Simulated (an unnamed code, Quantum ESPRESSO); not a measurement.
# KF (Pm-3m): faulty phonon inputs

What do faulty inputs do to a phonon run on KF (Pm-3m)?

Calculated with Quantum ESPRESSO 7.5; DFT LDA, scalar-relativistic, plane waves, JTH PAW pseudopotentials.

**1. Starting point**

It takes space group Pm-3m (No. 221, cubic). Conventional cell: a = 3.081 Å, b = 3.081 Å, c = 3.081 Å, α = 90.00°, β = 90.00°, γ = 90.00°. Nearest to K lie 8 F at 2.67 Å. Nearest to F lie 8 K at 2.67 Å. Farther neighbours and most contacts between anions are not listed.

Structure file:

```cif
data_structure
_symmetry_space_group_name_H-M 'P 1'
_symmetry_Int_Tables_number 1
_cell_length_a 3.0814
_cell_length_b 3.0814
_cell_length_c 3.0814
_cell_angle_alpha 90.000
_cell_angle_beta 90.000
_cell_angle_gamma 90.000
_cell_volume 29.26
loop_
_atom_site_label
_atom_site_type_symbol
_atom_site_fract_x
_atom_site_fract_y
_atom_site_fract_z
_atom_site_occupancy
K1 K 0.00000 0.00000 0.00000 1
F2 F 0.50000 0.50000 0.50000 1
```

**2. Ground state**

The response is built on this ground state, so it is converged far tighter than an energy would need. With a gap, occupations are fixed, which also allows the response to an electric field.

Input file scf.in:

```
&control
   calculation = 'scf'
   prefix = 'x'
   outdir = './tmp'
   pseudo_dir = './pseudo'
   tprnfor = .true.
   tstress = .true.
/
&system
   ibrav = 1
   celldm(1) = 5.82293978
   nat = 2
   ntyp = 2
   ecutwfc = 50.0
   ecutrho = 250.0
   occupations = 'fixed'
   nbnd = 10
/
&electrons
   conv_thr = 1.0d-12
   mixing_beta = 0.7
   electron_maxstep = 100
/
ATOMIC_SPECIES
 K      39.0983  K.upf
 F      18.9984  F.upf
ATOMIC_POSITIONS crystal
 K      0.000000000   0.000000000   0.000000000
 F      0.500000000   0.500000000   0.500000000
K_POINTS automatic
 8 8 8 0 0 0
```

The run is started by

```console
> OMP_NUM_THREADS=1 mpirun -n 2 pw.x -nk 2 -in scf.in > scf.out
```

Output:

```text
[banners, grids, parts of the stress and lines that vanish by symmetry left out]
Program PWSCF v.7.5
     file K.upf: wavefunction(s)  3S 4S 3P 4P 0D renormalized
     file F.upf: wavefunction(s)  0S 2P 0P renormalized
[...]
kinetic-energy cutoff     =      50.0000  Ry
     charge density cutoff     =     250.0000  Ry
     scf convergence threshold =      1.0E-12
[...]
Exchange-correlation= SLA PW NOGX NOGC
                           (   1   4   0   0   0   0   0)
[...]
48 Sym. Ops., with inversion, found
[...]
number of k points=    35
[...]
End of self-consistent calculation
[...]
highest occupied, lowest unoccupied level (ev):     3.7183   10.9405
!    total energy              =    -168.37421492 Ry
[...]
convergence has been achieved in  14 iterations
[...]
atom    1 type  1   force =     0.00000000    0.00000000    0.00000000
     atom    2 type  2   force =     0.00000000    0.00000000    0.00000000
     Total force =     0.000000     Total SCF correction =     0.000000
[...]
total   stress  (Ry/bohr**3)                   (kbar)     P=        1.83
[...]
XML data file, charge density, pseudopotentials, collected wavefunctions

   JOB DONE.
```

Wall time 5.6 s (2 MPI ranks of Arm Neoverse V2, shared host); 11 s of CPU time.

This step gave:

* volume per atom: 14.63 Å³
* pressure: 0.1830 GPa
* gap on the k-mesh: 7.222 eV

The cell stands at 0.18 GPa, close enough for phonons.

**3. Linear response on the mesh**

Linear response treats each wavevector in the unit cell, with no supercell; the 4×4×4 mesh fixes the range of the force constants to be had.

Input file ph.in:

```
phonons
&inputph
   prefix = 'x'
   outdir = './tmp'
   fildyn = 'x.dyn'
   tr2_ph = 1.0d-18
   epsil = .true.
   ldisp = .true.
   nq1 = 4
   nq2 = 4
   nq3 = 4
/
```

The run is started by

```console
> OMP_NUM_THREADS=1 mpirun -n 2 ph.x -nk 2 -in ph.in > ph.out
```

Output:

```text
[banners, grids, parts of the stress and lines that vanish by symmetry left out]
[banner, memory and clock lines left out]
Program PHONON v.7.5

[...]
Exchange-correlation= PW
                           (   1   4   0   0   0   0   0)
[...]
(  10 q-points):
[...]
kinetic-energy cut-off    =      50.0000  Ry
     charge density cut-off    =     250.0000  Ry
     convergence threshold     =      1.0E-18
[...]
Exchange-correlation= PW
                           (   1   4   0   0   0   0   0)
[...]
q = (   0.0000000   0.0000000   0.0000000 )
     49 Sym.Ops. (with q -> -q+G )
     G cutoff =  214.7162  (  13205 G-vectors)     FFT grid: ( 30, 30, 30)
     G cutoff =  171.7730  (   9435 G-vectors)  smooth grid: ( 27, 27, 27)
     number of k points=    35
[...]
Mode symmetry, O_h (m-3m)  point group:
[...]
Dielectric constant
[...]
End of electric fields calculation
          Dielectric constant in cartesian axis
          (       2.309447499      -0.000000000       0.000000000 )
          (       0.000000000       2.309447499      -0.000000000 )
          (       0.000000000       0.000000000       2.309447499 )
          Effective charges (d Force / dE) in cartesian axis without acoustic sum rule applied (asr)
           atom    1  K     Mean Z*:        1.19145
      Ex  (        1.19145        0.00000       -0.00000 )
      Ey  (        0.00000        1.19145       -0.00000 )
      Ez  (       -0.00000        0.00000        1.19145 )
           atom    2  F     Mean Z*:       -1.19259
      Ex  (       -1.19259        0.00000        0.00000 )
      Ey  (        0.00000       -1.19259       -0.00000 )
      Ez  (        0.00000        0.00000       -1.19259 )
          Effective charges Sum: Mean:       -0.00114
[...]
Effective charges (d Force / dE) in cartesian axis with asr applied:
           atom    1  K     Mean Z*:        1.19202
[...]
atom    2  F     Mean Z*:       -1.19202
[...]
Representation #   1 modes #   1   2   3
[...]
End of self-consistent calculation
     Convergence has been achieved
     Representation #   2 modes #   4   5   6
[...]
End of self-consistent calculation
     Convergence has been achieved
[...]
Dielectric constant in cartesian axis
          (       2.309447499      -0.000000000       0.000000000 )
          (       0.000000000       2.309447499      -0.000000000 )
          (       0.000000000       0.000000000       2.309447499 )
          Effective charges (d Force / dE) in cartesian axis without acoustic sum rule applied (asr)
           atom    1  K     Mean Z*:        1.19145
      Ex  (        1.19145        0.00000       -0.00000 )
      Ey  (        0.00000        1.19145       -0.00000 )
      Ez  (       -0.00000        0.00000        1.19145 )
           atom    2  F     Mean Z*:       -1.19259
      Ex  (       -1.19259        0.00000        0.00000 )
      Ey  (        0.00000       -1.19259       -0.00000 )
      Ez  (        0.00000        0.00000       -1.19259 )
          Effective charges Sum: Mean:       -0.00114
[...]
Effective charges (d Force / dE) in cartesian axis with asr applied:
           atom    1  K     Mean Z*:        1.19202
[...]
atom    2  F     Mean Z*:       -1.19202
[...]
Effective charges (d P / du) in cartesian axis
[...]
q = (    0.000000000   0.000000000   0.000000000 )
[...]
freq (    1) =       0.109946 [THz] =       3.667398 [cm-1]
     freq (    2) =       0.109946 [THz] =       3.667398 [cm-1]
     freq (    3) =       0.109946 [THz] =       3.667398 [cm-1]
     freq (    4) =       5.617131 [THz] =     187.367306 [cm-1]
     freq (    5) =       5.617131 [THz] =     187.367306 [cm-1]
     freq (    6) =       5.617131 [THz] =     187.367306 [cm-1]
[...]
Mode symmetry, O_h (m-3m)  point group:
     freq (   1-   3) =          3.7  [cm-1]   --> T_1u G_15  G_4- I
     freq (   4-   6) =        187.4  [cm-1]   --> T_1u G_15  G_4- I
[...]
Mode symmetry, C_4v (4mm)  point group:
[...]
Representation #   1 mode #   1
[...]
End of self-consistent calculation
     Convergence has been achieved
     Representation #   2 mode #   2
[...]
End of self-consistent calculation
     Convergence has been achieved
     Representation #   3 modes #   3   4
[...]
Convergence has been achieved
     Representation #   4 modes #   5   6
[...]
Convergence has been achieved
[...]
q = (    0.000000000   0.000000000   0.250000000 )
[...]
freq (    1) =       1.781339 [THz] =      59.419061 [cm-1]
     freq (    2) =       1.781339 [THz] =      59.419061 [cm-1]
     freq (    3) =       4.601772 [THz] =     153.498582 [cm-1]
     freq (    4) =       5.281413 [THz] =     176.168979 [cm-1]
     freq (    5) =       5.281413 [THz] =     176.168979 [cm-1]
     freq (    6) =       9.829317 [THz] =     327.870708 [cm-1]
[...]
Mode symmetry, C_4v (4mm)  point group:
     freq (   1-   2) =         59.4  [cm-1]   --> E    G_5 D_5
     freq (   3-   3) =        153.5  [cm-1]   --> A_1  G_1 D_1
     freq (   4-   5) =        176.2  [cm-1]   --> E    G_5 D_5
     freq (   6-   6) =        327.9  [cm-1]   --> A_1  G_1 D_1
[...]
Mode symmetry, D_4h(4/mmm) point group:
[...]
Representation #   1 mode #   1
[...]
Convergence has been achieved
     Representation #   2 modes #   2   3
[...]
Convergence has been achieved
     Representation #   3 mode #   4
[...]
Convergence has been achieved
     Representation #   4 modes #   5   6
[...]
Convergence has been achieved
[...]
q = (    0.000000000   0.000000000  -0.500000000 )
[...]
freq (    1) =       2.730048 [THz] =      91.064592 [cm-1]
     freq (    2) =       2.730048 [THz] =      91.064592 [cm-1]
[...]
Mode symmetry, D_4h(4/mmm) point group:
     freq (   1-   2) =         91.1  [cm-1]   --> E_u  X_5' M_5'
     freq (   3-   4) =        160.5  [cm-1]   --> E_g  X_5  M_5
     freq (   5-   5) =        238.0  [cm-1]   --> A_2u X_4' M_4'
     freq (   6-   6) =        298.4  [cm-1]   --> A_1g X_1  M_1
[...]
Mode symmetry, C_2v (mm2)  point group:
[...]
Convergence has been achieved
[...]
Convergence has been achieved
[...]
Convergence has been achieved
[...]
Convergence has been achieved
[...]
q = (    0.000000000   0.250000000   0.250000000 )
[...]
Mode symmetry, C_2v (mm2)  point group:
     freq (   1-   1) =         69.5  [cm-1]   --> B_1  D_3  S_3
     freq (   2-   2) =        132.2  [cm-1]   --> B_2  D_4  S_4
     freq (   3-   3) =        165.7  [cm-1]   --> B_1  D_3  S_3
     freq (   4-   4) =        168.5  [cm-1]   --> A_1  D_1  S_1
     freq (   5-   5) =        213.8  [cm-1]   --> B_2  D_4  S_4
     freq (   6-   6) =        284.5  [cm-1]   --> A_1  D_1  S_1
[...]
Mode symmetry, C_2v (mm2)  point group:
[...]
q = (    0.000000000   0.250000000  -0.500000000 )
[...]
Mode symmetry, C_2v (mm2)  point group:
     freq (   1-   1) =         82.4  [cm-1]   --> B_1  D_3  S_3
     freq (   2-   2) =        152.6  [cm-1]   --> A_2  D_2  S_2
     freq (   3-   3) =        154.4  [cm-1]   --> A_1  D_1  S_1
     freq (   4-   4) =        196.2  [cm-1]   --> B_2  D_4  S_4
     freq (   5-   5) =        219.9  [cm-1]   --> B_2  D_4  S_4
     freq (   6-   6) =        264.5  [cm-1]   --> A_1  D_1  S_1
[...]
Mode symmetry, D_4h(4/mmm) point group:
[...]
q = (    0.000000000  -0.500000000  -0.500000000 )
[...]
Mode symmetry, D_4h(4/mmm) point group:
     freq (   1-   1) =         72.8  [cm-1]   --> A_2u X_4' M_4'
     freq (   2-   2) =        144.2  [cm-1]   --> B_1u X_2' M_2'
     freq (   3-   4) =        184.5  [cm-1]   --> E_u  X_5' M_5'
     freq (   5-   6) =        236.9  [cm-1]   --> E_u  X_5' M_5'
[...]
Mode symmetry, C_3v (3m)   point group:
[...]
q = (    0.250000000   0.250000000   0.250000000 )
[...]
Mode symmetry, C_3v (3m)   point group:
     freq (   1-   2) =        136.3  [cm-1]   --> E    L_3
     freq (   3-   3) =        169.3  [cm-1]   --> A_1  L_1
     freq (   4-   5) =        207.3  [cm-1]   --> E    L_3
     freq (   6-   6) =        252.2  [cm-1]   --> A_1  L_1
[...]
Mode symmetry, C_2v (mm2)  point group:
[...]
Convergence has been achieved
[...]
Convergence has been achieved
[...]
q = (    0.250000000   0.250000000  -0.500000000 )
[...]
Mode symmetry, C_2v (mm2)  point group:
     freq (   1-   1) =        140.5  [cm-1]   --> B_1  D_3  S_3
     freq (   2-   2) =        150.9  [cm-1]   --> A_1  D_1  S_1
     freq (   3-   3) =        190.1  [cm-1]   --> B_2  D_4  S_4
     freq (   4-   4) =        200.5  [cm-1]   --> A_2  D_2  S_2
     freq (   5-   5) =        207.9  [cm-1]   --> B_2  D_4  S_4
     freq (   6-   6) =        247.7  [cm-1]   --> A_1  D_1  S_1
[...]
Mode symmetry, C_4v (4mm)  point group:
[...]
Representation #   1 mode #   1
[...]
Convergence has been achieved
     Representation #   2 mode #   2
[...]
Convergence has been achieved
     Representation #   3 modes #   3   4
[...]
Convergence has been achieved
     Representation #   4 modes #   5   6
[...]
Convergence has been achieved
[...]
q = (    0.250000000  -0.500000000  -0.500000000 )
[...]
freq (    5) =       7.034780 [THz] =     234.654988 [cm-1]
     freq (    6) =       7.034780 [THz] =     234.654988 [cm-1]
[...]
Mode symmetry, C_4v (4mm)  point group:
     freq (   1-   1) =        137.1  [cm-1]   --> A_1  G_1 D_1
     freq (   2-   3) =        181.2  [cm-1]   --> E    G_5 D_5
     freq (   4-   4) =        197.8  [cm-1]   --> B_2  G_4 D_2'
     freq (   5-   6) =        234.7  [cm-1]   --> E    G_5 D_5
[...]
Mode symmetry, O_h (m-3m)  point group:
[...]
Representation #   1 modes #   1   2   3
[...]
End of self-consistent calculation
     Convergence has been achieved
     Representation #   2 modes #   4   5   6
[...]
End of self-consistent calculation
     Convergence has been achieved
[...]
q = (   -0.500000000  -0.500000000  -0.500000000 )
[...]
freq (    1) =       5.295722 [THz] =     176.646272 [cm-1]
     freq (    2) =       5.295722 [THz] =     176.646272 [cm-1]
     freq (    3) =       5.295722 [THz] =     176.646272 [cm-1]
     freq (    4) =       6.997526 [THz] =     233.412340 [cm-1]
     freq (    5) =       6.997526 [THz] =     233.412340 [cm-1]
     freq (    6) =       6.997526 [THz] =     233.412340 [cm-1]
[...]
Mode symmetry, O_h (m-3m)  point group:
     freq (   1-   3) =        176.6  [cm-1]   --> T_1u G_15  G_4-
     freq (   4-   6) =        233.4  [cm-1]   --> T_2g G_25' G_5+
```

Wall time 25 min (2 MPI ranks); 51 min of CPU time.

Read from the output:

* miss of the charge sum rule: 0.001140 e
* largest acoustic frequency at the zone centre before the sum rule: 3.67 cm⁻¹
* highest optical zone-centre mode (no LO-TO term): 187.4 cm⁻¹
* lowest optical zone-centre mode: 187.4 cm⁻¹
* mean high-frequency dielectric constant: 2.309
* largest Born charge in size (third of the trace): 1.193 e
* lowest mode on the q mesh (acoustic ones at the zone centre apart): 59.42 cm⁻¹

Frequencies (cm⁻¹) at each irreducible wavevector; negative means imaginary. Frequencies by wavevector:

```
 q (fractions)  star  mode 1  mode 2  mode 3  mode 4  mode 5  mode 6
         0 0 0     1    3.67    3.67    3.67   187.4   187.4   187.4
      0 0 0.25     6   59.42   59.42   153.5   176.2   176.2   327.9
      0 0 -0.5     3   91.06   91.06   160.5   160.5     238   298.4
   0 0.25 0.25    12   69.53   132.2   165.7   168.5   213.8   284.5
   0 0.25 -0.5    12   82.43   152.6   154.4   196.2   219.9   264.5
   0 -0.5 -0.5     3    72.8   144.2   184.5   184.5   236.9   236.9
0.25 0.25 0.25     8   136.3   136.3   169.2   207.3   207.3   252.2
0.25 0.25 -0.5    12   140.5   150.9   190.1   200.5   207.9   247.7
0.25 -0.5 -0.5     6   137.1   181.2   181.2   197.8   234.7   234.7
-0.5 -0.5 -0.5     1   176.7   176.7   176.7   233.4   233.4   233.4
```

Optical modes; normalised displacements of the dynamical-matrix file. The modes at Γ (shares of kinetic energy by element, %):

```csv
mode,frequency (cm⁻¹),symmetry,K %,F %
1,187.4,T1u,33,67
2,187.4,T1u,33,67
3,187.4,T1u,33,67
```

Displacements in mode 3 (187.4 cm⁻¹), the largest set to 1:
```
K1  -0.17 -0.49  0.00
F2   0.34  1.00  0.00
```

Born charge (rows field, columns displacement), before the sum rule (e), principal values of the symmetric part by kind of site:

```
atom  atoms with these values    low  middle   high   mean
  K1                        1   1.19    1.19   1.19   1.19
  F2                        1  -1.19   -1.19  -1.19  -1.19
```

In full for K1:

```
1.19 0.00 0.00
0.00 1.19 0.00
0.00 0.00 1.19
```

High-frequency dielectric tensor:

```
2.31 0.00 0.00
0.00 2.31 0.00
0.00 0.00 2.31
```

The acoustic modes at Γ come out as far as 3.7 cm⁻¹ from zero, where they should vanish, a small numerical error; the Born charges miss their sum rule by 0.0011 e, which is good.

**4. Self-consistent run for the response: a ground state far from converged**

Changes to scf.in since step 2:

```diff
@@ -19,5 +19,5 @@
 &electrons
-   conv_thr = 1.0d-12
+   conv_thr = 0.001
    mixing_beta = 0.7
-   electron_maxstep = 100
+   electron_maxstep = 60
 /
```

The run is started by

```console
> OMP_NUM_THREADS=1 mpirun -n 2 pw.x -nk 2 -in scf.in > scf.out
```

Output:

```text
[banners, grids, parts of the stress and lines that vanish by symmetry left out]
[banner, memory and clock lines left out]
Program PWSCF v.7.5

[...]
kinetic-energy cutoff     =      50.0000  Ry
     charge density cutoff     =     250.0000  Ry
     scf convergence threshold =      1.0E-03
[...]
Exchange-correlation= SLA PW NOGX NOGC
                           (   1   4   0   0   0   0   0)
[...]
48 Sym. Ops., with inversion, found
[...]
number of k points=    35
[...]
End of self-consistent calculation
[...]
highest occupied, lowest unoccupied level (ev):     3.6946   10.9367
!    total energy              =    -168.37417338 Ry
[...]
convergence has been achieved in   5 iterations
[...]
atom    1 type  1   force =     0.00000000    0.00000000    0.00000000
     atom    2 type  2   force =     0.00000000    0.00000000    0.00000000
     Total force =     0.000000     Total SCF correction =     0.000000
[...]
total   stress  (Ry/bohr**3)                   (kbar)     P=       32.36
[...]
XML data file, charge density, pseudopotentials, collected wavefunctions
```

It took 3.1 s on 2 MPI ranks; 6 s of CPU time.

The program raised no error, yet the settings are not those of a careful run.

The fault: a ground state far from converged; the pressure is 3.236 GPa against 0.1830 GPa in the sound run.

Errors of the wavefunctions pass into the response; the ground state has to be converged as tightly as in the sound run.

**5. Summary of results**

```
A ground state far from converged (pw.x) : ran to the end; the pressure is 3.236 GPa against 0.1830 GPa in the sound run
```

**Reading.** It runs on without an error for a ground state far from converged; there the results, not the exit status, have to be read.

[Host names and launcher messages were left out of these logs when they were recorded.]

[Logs are printed without paths, hosts, clocks, repeated set-up lines and the standing remarks that a program may print on its own settings, such as how far it seeks lower states.]

[Hosts, paths, dates, database ids (printed as entryN), source tags and the programs' standing remarks are cut or masked in the printed files.]
